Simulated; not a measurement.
# NbC (Niobocarbide, Fm-3m) under biaxial strain in the (001) plane, part 2 of 3

Wanted: the shifts of the zone-centre modes of NbC (Niobocarbide, Fm-3m) with strain.

DFT PBEsol, scalar-relativistic, plane waves, PAW; PAW set soft_1.

So far. Step 3 (Tight relaxation): The forces vanish by symmetry and the pressure is 0.007 GPa, within the tolerances set. The cell now holds 11.01 Å³/atom.

## (4) Zone-centre response at rest

Phonons follow from the second derivative of the energy, found here by linear response.

The modes at rest are the reference of the series.

Input file input.yaml:

```yaml
crystal:
  lattice:
    - [0.0, 2.2248818831, 2.2248818831]
    - [2.2248818831, 0.0, 2.2248818831]
    - [2.2248818831, 2.2248818831, 0.0]
  atoms:
    - { symbol: C, position: [0.5, 0.5, 0.5] }
    - { symbol: Nb, position: [0.0, 0.0, 0.0] }
kpoints:
  mp_grid: { grid: [16, 16, 16] }
hamiltonian:
  xc: pbesol
  pseudopotentials: { kind: paw, paw: { folder: soft_1 }, xc_functional: pbe }
scf:
  occupations: { method: methfessel_paxton, width: 0.2 }
output:
  eigenvalues: true
phonons:
  method: dfpt
```

On the command line:

```console
$ dft run input.yaml --threads 4 --pin off --max-ram 10240MiB --backend cpu --events-out ev --progress --plain --runs-dir out
```

Numbers of over 12 decimals in the logs are rounded to 6 here.

Log:

```text
[...]
Crystal: 2 atoms, lattice volume = 22.027 Å³
Basis set: ecut = 420 eV, 411 PW (Γ), exchange–correlation on 48×48×48 points (8 copies of the dense FFT grid, shifted against one another)
Bands: 13, of which v1, the nominal top of the filled ones, is band 9 counted from 1 (8 counted from 0)
Symmetry: 48 space group operations
k-points: 349 of 4096 (irreducible under 8 space group operations, time reversal used)
[...]
SCF iter   1: F=—  HF=-4745.563177 eV  |F-HF|=—  |Δ(HF+E_count)|=         —  Δρ=1.61e-1  dr2=8.31e0  ethr=3.10e-3  ⟨swp⟩=5.0  Hψ=48725  notcnv=0  defer=3
[...]
SCF iter   9: F=-4743.416643 eV  HF=-4743.416643 eV  |F-HF|=0.00e0  |Δ(HF+E_count)|=  9.09e-13  S|Δr|=    0.00e0  Δρ=2.96e-8  dr2=2.82e-14  ethr=1.00e-12  ⟨swp⟩=10.4  Hψ=29792  notcnv=0
SCF 1 converged in 9 iterations: F = -4743.416643 eV  dr2 = 2.82e-14
[...]
DFPT response loops at Γ: preconditioner auto → Kerker (q_TF=auto, 2.613 Å⁻¹) (partly filled bands, converged f_vac=0.000); β = 1.00, the filter's whole step (`scf.mixing.beta` (0.50) is not read by the response loops under this deck's `scf.mixing.preconditioner`; to damp them name `kerker` or `kerker_dos`, under which they read `scf.mixing.beta`, and type it under 1.00, their step now; both keys bind the ground state too); Broyden in place of MSR1
SCF converged after 9 iterations
[...]
Free energy (F): -4743.416643 eV
[...]
Internal energy: -4743.416509 eV  (E = F + TS)
E sigma→0 (E₀):  -4743.416610 eV
Entropy (-TS):   -0.000135 eV (-0.067 meV/atom)
Fermi energy:    18.956885 eV
Step filling:    the computed levels leave a gap of 0.0000 eV = 0.0 smearing widths at the electron count; against every level under it full and every level over it empty, smearing changes F+E_penalty+E_count by +0.099 meV and its σ→0 estimate by +0.132 meV
[...]
--- Band table (eV; the first three rows and the last of 349) ---
  k-point 0: bands = [... 5 lower, 17.6166, 17.6166, 17.6166, 18.7622, 18.7622, 18.7622, 19.3332, 19.3332, ... 4 higher]
  k-point 1: bands = [... 5 lower, 17.1550, 17.4555, 17.4555, 18.1584, 18.1584, 19.0272, 20.2985, 20.2985, ... 4 higher]
  k-point 2: bands = [... 5 lower, 16.2644, 16.6671, 16.6671, 18.2258, 18.2258, 19.4049, 21.6099, 21.6099, ... 4 higher]
  k-point 348: bands = [... 5 lower, 14.2763, 14.5435, 14.5435, 20.5402, 20.5402, 22.3040, 24.2757, 24.5431, ... 4 higher]
--- Phonons (Γ-DFPT): 2 representative perturbations + reference, on 349 of 4096 k-points (Σ response iterations 6) ---
  k mesh reduced under 8 symmetry operations, with k and −k counted as one. Each operation leaves every solved perturbation unchanged. A smaller set is not used because it would not reduce the number of displacements times k-points to solve
  ASR residual: 1.532e-5 → 0.000e0 eV/Å²; symmetrization residual: 1.798e-7 eV/Å²
  ASR residual per site (eV/Å²): 1.99e-6 1.53e-5
  Γ frequencies (cm⁻¹): 0.00 0.00 0.00 545.13 545.13 545.13
  non-analytic LO–TO correction: not included (Born effective charges unavailable; polar crystals: no LO–TO splitting at Γ)
```

Elapsed: 7.5 s, on 4 threads of Arm Neoverse V2, shared host; peak memory 0.59 GiB.

This step gave:

- sum-rule residual before enforcement: 1.53e-5 eV/Å²
- point group: m-3m
- highest optical mode at the zone centre (no LO-TO term): 545.1 cm⁻¹
- lowest optical zone-centre mode: 545.1 cm⁻¹

Patterns of degenerate modes are one choice out of their space. The modes at Γ (shares of kinetic energy by element, %):

```
mode  frequency (cm⁻¹)  symmetry  C %  Nb %
   1               0.0  acoustic   11    89
   2               0.0  acoustic   11    89
   3               0.0  acoustic   11    89
   4             545.1       T1u   89    11
   5             545.1       T1u   89    11
   6             545.1       T1u   89    11
```

Displacements in mode 6 (545.1 cm⁻¹), the largest set to 1:
```
C1   0.00  0.00  1.00
Nb2  0.00  0.00 -0.13
```

Before it was imposed, the acoustic sum rule was missed by 1.5e-5 eV/Å². Small misses are needed for a sound result but don't prove that mesh and cutoff are converged. The lowest optical mode is real, 545 cm⁻¹.

## (5) Relaxation of a member: biaxial strain of +4 % in the (001) plane

The cell takes a biaxial strain of +4 % in the (001) plane. The strained lengths are held, while the rest of the cell and the atoms relax.

input.yaml, the sections that differ from step 4:

```yaml
crystal:
  lattice:
    - [0.0, 2.3138771584, 2.2030270424]
    - [2.3138771584, 0.0, 2.2030270424]
    - [2.3138771584, 2.3138771584, 0.0]
  atoms:
    - { symbol: C, position: [0.5, 0.5, 0.5] }
    - { symbol: Nb, position: [0.0, 0.0, 0.0] }
  conventional_axes: [[-1, 1, 1], [1, -1, 1], [1, 1, -1]]
output:
  forces: true
  stress: true
  eigenvalues: true
relax:
  adjacent_minimum: "off"
  f_tol: 0.001
  max_steps: 60
  cell: { stress_tol: 0.01, fix: [a, b, gamma] }
# kpoints, hamiltonian, scf: as in step 4
# phonons: removed
```

Log:

```text
[...]
Crystal: 2 atoms, lattice volume = 23.590 Å³
Basis set: ecut = 420 eV, 475 PW (Γ), exchange–correlation on 48×48×48 points (8 copies of the dense FFT grid, shifted against one another)
Bands: 13, of which v1, the nominal top of the filled ones, is band 9 counted from 1 (8 counted from 0)
Symmetry: 16 space group operations
[...]
k-points: 349 of 4096
[...]
k-point 348: bands = [... 5 lower, 13.6442, 14.2043, 16.1291, 16.1291, 19.5089, 20.6135, 20.6135, 24.0118, ... 4 higher]
--- Relaxed structure (4 steps of the walk, 4 accepted, 2 SCFs on fresh bases) ---
[...]
cell:  # Å, volume = 23.5121 Å³
    - [0.0, 2.3138771584, 2.195738]
    - [2.3138771584, 0.0, 2.195738]
    - [2.3138771584, 2.3138771584, 0.0]
  atoms:
    - { symbol: C, position: [0.5, 0.5, 0.5] }
    - { symbol: Nb, position: [0, 0, 0] }
[key lines of the parts left out:]
SCF converged after 6 iterations
Free energy (F): -4743.265004 eV
Fermi energy:    17.650636 eV
P = ⅓ Tr σ = -16.5784 GPa (-165.784 kbar)
```

Wall time 9 s (4 threads); peak memory 0.43 GiB.

Relaxation path:

```
step  energy less that of the first step (eV)  largest force component (eV/Å)  pressure (GPa)  volume (Å³)
   1                                   0.0000                          0.0000          -17.58        23.59
   2                                  -0.0006                          0.0000          -16.45        23.50
   3                                  -0.0006                          0.0000          -16.58        23.51
  4*                                  -0.0006                          0.0000          -16.58        23.51
   5                                  -0.0006                          0.0000          -16.58        23.51
  6*                                  -0.0006                          0.0000          -16.58        23.51
```

Relaxation steps marked * repeat the geometry before them on a plane-wave basis chosen anew for their cell, so energy and pressure can jump there.

Forces are held to the 16 operations that the run works with; a distortion that breaks them can't arise in this run.

```
conventional cell, symmetrised  before  after  change
                         a (Å)   3.272  3.272  -0.0 %
                         b (Å)   3.272  3.272  -0.0 %
                         c (Å)   4.406  4.391  -0.3 %
              volume (Å³/atom)   11.80  11.76  -0.3 %
```

Final coordinates:

```xyz
2
Lattice="0.0000 2.3139 2.1957 2.3139 0.0000 2.1957 2.3139 2.3139 0.0000" Properties=species:S:1:pos:R:3 pbc="T T T"
C     2.3139    2.3139    2.1957
Nb    0.0000    0.0000    0.0000
```

Numbers from this step:

- pressure: -16.58 GPa
- volume per atom: 11.76 Å³

The forces vanish by symmetry.

## (6) Zone-centre modes of the member: biaxial strain of +4 % in the (001) plane

The zone-centre modes follow for biaxial strain of +4 % in the (001) plane.

input.yaml, the sections that differ from step 5:

```yaml
crystal:
  lattice:
    - [0.0, 2.3138771584, 2.1957383277]
    - [2.3138771584, 0.0, 2.1957383277]
    - [2.3138771584, 2.3138771584, 0.0]
  atoms:
    - { symbol: C, position: [0.5, 0.5, 0.5] }
    - { symbol: Nb, position: [0.0, 0.0, 0.0] }
output:
  eigenvalues: true
phonons:
  method: dfpt
# kpoints, hamiltonian, scf: as in step 5
# relax: removed
```

Log:

```text
zone centre: on kpoints.mp_grid the ground state, and the responses unless they are solved on pairs of k-points, stand on 621 of the mesh's 4096 k-points, reduced under 8 symmetry operations, with k and −k counted as one. Each operation leaves every solved displacement unchanged or reverses it
[...]
Crystal: 2 atoms, lattice volume = 23.512 Å³
Basis set: ecut = 420 eV, 459 PW (Γ), exchange–correlation on 48×48×48 points (8 copies of the dense FFT grid, shifted against one another)
Bands: 13, of which v1, the nominal top of the filled ones, is band 9 counted from 1 (8 counted from 0)
Symmetry: 16 space group operations
k-points: 621 of 4096 (irreducible under 8 space group operations)
[...]
SCF iter   1: F=—  HF=-4745.404563 eV  |F-HF|=—  |Δ(HF+E_count)|=         —  Δρ=1.54e-1  dr2=8.50e0  ethr=3.10e-3  ⟨swp⟩=5.0  Hψ=87315  notcnv=0
[...]
SCF iter   9: F=-4743.265004 eV  HF=-4743.265004 eV  |F-HF|=9.09e-13  |Δ(HF+E_count)|=  2.46e-11  S|Δr|=    0.00e0  Δρ=1.59e-7  dr2=3.28e-12  ethr=1.00e-12  ⟨swp⟩=10.4  Hψ=52116  notcnv=0
SCF 1 converged in 9 iterations: F = -4743.265004 eV  dr2 = 3.28e-12
[...]
SCF converged after 9 iterations
[...]
Free energy (F): -4743.265004 eV
[...]
Internal energy: -4743.264671 eV  (E = F + TS)
E sigma→0 (E₀):  -4743.264921 eV
Entropy (-TS):   -0.000332 eV (-0.166 meV/atom)
Fermi energy:    17.650635 eV
[...]
--- Band table (eV; the first three rows and the last of 621) ---
  k-point 0: bands = [... 5 lower, 16.2248, 16.2248, 16.7398, 17.3774, 17.3774, 17.6453, 17.6627, 18.0797, ... 4 higher]
  k-point 1: bands = [... 5 lower, 15.8925, 16.0461, 16.4221, 16.7898, 16.9917, 17.7241, 18.6163, 19.0166, ... 4 higher]
  k-point 2: bands = [... 5 lower, 15.0662, 15.3265, 15.6114, 16.8711, 17.0534, 18.0561, 19.8065, 20.2691, ... 4 higher]
  k-point 620: bands = [... 5 lower, 13.6442, 14.2043, 16.1291, 16.1291, 19.5089, 20.6135, 20.6135, 24.0118, ... 4 higher]
[...]
ASR residual: 1.455e-4 → 0.000e0 eV/Å²; symmetrization residual: 1.846e-6 eV/Å²
  ASR residual per site (eV/Å²): 6.57e-5 1.45e-4
  Γ frequencies (cm⁻¹): 0.00 0.00 0.00 413.14 413.14 575.16
[...]
```

The job ended after 18 s (4 threads; peak memory 0.82 GiB).

Numbers from this step:

```yaml
sum_rule_residual_before_enforcement: 1.45e-4 eV/Å²
point_group: 4/mmm
highest_optical_mode_at_the_zone_centre_no_lo_to_term: 575.2 cm⁻¹
lowest_optical_zone_centre_mode: 413.1 cm⁻¹
```

Patterns of degenerate modes are one choice out of their space. Modes at Γ, with each element's share of the kinetic energy:

```
mode  frequency (cm⁻¹)  symmetry  C %  Nb %
   1               0.0  acoustic   11    89
   2               0.0  acoustic   11    89
   3               0.0  acoustic   11    89
   4             413.1        Eu   89    11
   5             413.1        Eu   89    11
   6             575.2       A2u   89    11
```

Displacements in mode 5 (413.1 cm⁻¹), the largest set to 1:
```
C1   0.00  1.00  0.00
Nb2  0.00 -0.13  0.00
```

Displacements in mode 6 (575.2 cm⁻¹), the largest set to 1:
```
C1   0.00  0.00  1.00
Nb2  0.00  0.00 -0.13
```

The lowest optical mode is real, 413 cm⁻¹, and the highest lies at 575.2 cm⁻¹.

For the highest optical mode at the zone centre (no LO-TO term), step 4 gave 545 cm⁻¹; this run, with strain 4 %, gives 575 cm⁻¹ (+6 %).

## (7) A member of the series: biaxial strain of -4 % in the (001) plane

The cell takes a biaxial strain of -4 % in the (001) plane. The strained lengths are held, while the rest of the cell and the atoms relax.

input.yaml, the sections that differ from step 6:

```yaml
crystal:
  lattice:
    - [0.0, 2.1358866079, 2.248332861]
    - [2.1358866079, 0.0, 2.248332861]
    - [2.1358866079, 2.1358866079, 0.0]
  atoms:
    - { symbol: C, position: [0.5, 0.5, 0.5] }
    - { symbol: Nb, position: [0.0, 0.0, 0.0] }
  conventional_axes: [[-1, 1, 1], [1, -1, 1], [1, 1, -1]]
output:
  forces: true
  stress: true
  eigenvalues: true
relax:
  adjacent_minimum: "off"
  f_tol: 0.001
  max_steps: 60
  cell: { stress_tol: 0.01, fix: [a, b, gamma] }
# kpoints, hamiltonian, scf: as in step 6
# phonons: removed
```

Log:

```text
[...]
Crystal: 2 atoms, lattice volume = 20.514 Å³
Basis set: ecut = 420 eV, 403 PW (Γ), exchange–correlation on 48×48×48 points (8 copies of the dense FFT grid, shifted against one another)
Bands: 13, of which v1, the nominal top of the filled ones, is band 9 counted from 1 (8 counted from 0)
Symmetry: 16 space group operations
[...]
k-points: 349 of 4096
[...]
k-point 348: bands = [... 5 lower, 15.7901, 16.1495, 19.3806, 19.3806, 22.6860, 24.1105, 24.1105, 27.4452]
--- Relaxed structure (3 steps of the walk, 3 accepted, 1 SCFs on fresh bases) ---
[...]
cell:  # Å, volume = 20.5971 Å³
    - [0.0, 2.1358866079, 2.257454]
    - [2.1358866079, 0, 2.257454]
    - [2.1358866079, 2.1358866079, 0]
  atoms:
    - { symbol: C, position: [0.500000, 0.500000, 0.500000] }
    - { symbol: Nb, position: [0, 0, 0] }
[key lines of the parts left out:]
SCF converged after 5 iterations
Free energy (F): -4743.213119 eV
Fermi energy:    20.446824 eV
P = ⅓ Tr σ = 27.0552 GPa (270.552 kbar)
```

Elapsed: 5.1 s, on 4 threads; peak memory 0.4 GiB.

The steps of the relaxation:

```
step  energy less that of the first step (eV)  largest force component (eV/Å)  pressure (GPa)  volume (Å³)
   1                                   0.0000                          0.0000           28.46        20.51
   2                                  -0.0006                          0.0000           26.94        20.60
   3                                  -0.0006                          0.0000           27.05        20.60
  4*                                  -0.0007                          0.0000           27.06        20.60
```

Relaxation steps marked * repeat the geometry before them on a plane-wave basis chosen anew for their cell, so energy and pressure can jump there.

Forces are held to the 16 operations that the run works with; a distortion that breaks them can't arise in this run.

```
conventional cell, symmetrised  before  after  change
                         a (Å)   3.021  3.021  +0.0 %
                         b (Å)   3.021  3.021  +0.0 %
                         c (Å)   4.497  4.515  +0.4 %
              volume (Å³/atom)   10.26  10.30  +0.4 %
```

The relaxed structure:

```
C Nb
1.0
     0.00000    2.13589    2.25745
     2.13589    0.00000    2.25745
     2.13589    2.13589    0.00000
C Nb
1 1
Direct
  0.50000 0.50000 0.50000
  0.00000 0.00000 0.00000
```

Numbers from this step:

- pressure: 27.06 GPa
- volume per atom: 10.30 Å³

The forces vanish by symmetry.

[end of part 2 of 3]

[Logs are printed without paths, hosts, clocks, repeated set-up lines and the standing remarks that a program may print on its own settings, such as how far it seeks lower states.]

[Hosts, paths, dates, database ids (printed as entryN), source tags and the programs' standing remarks are cut or masked in the printed files.]
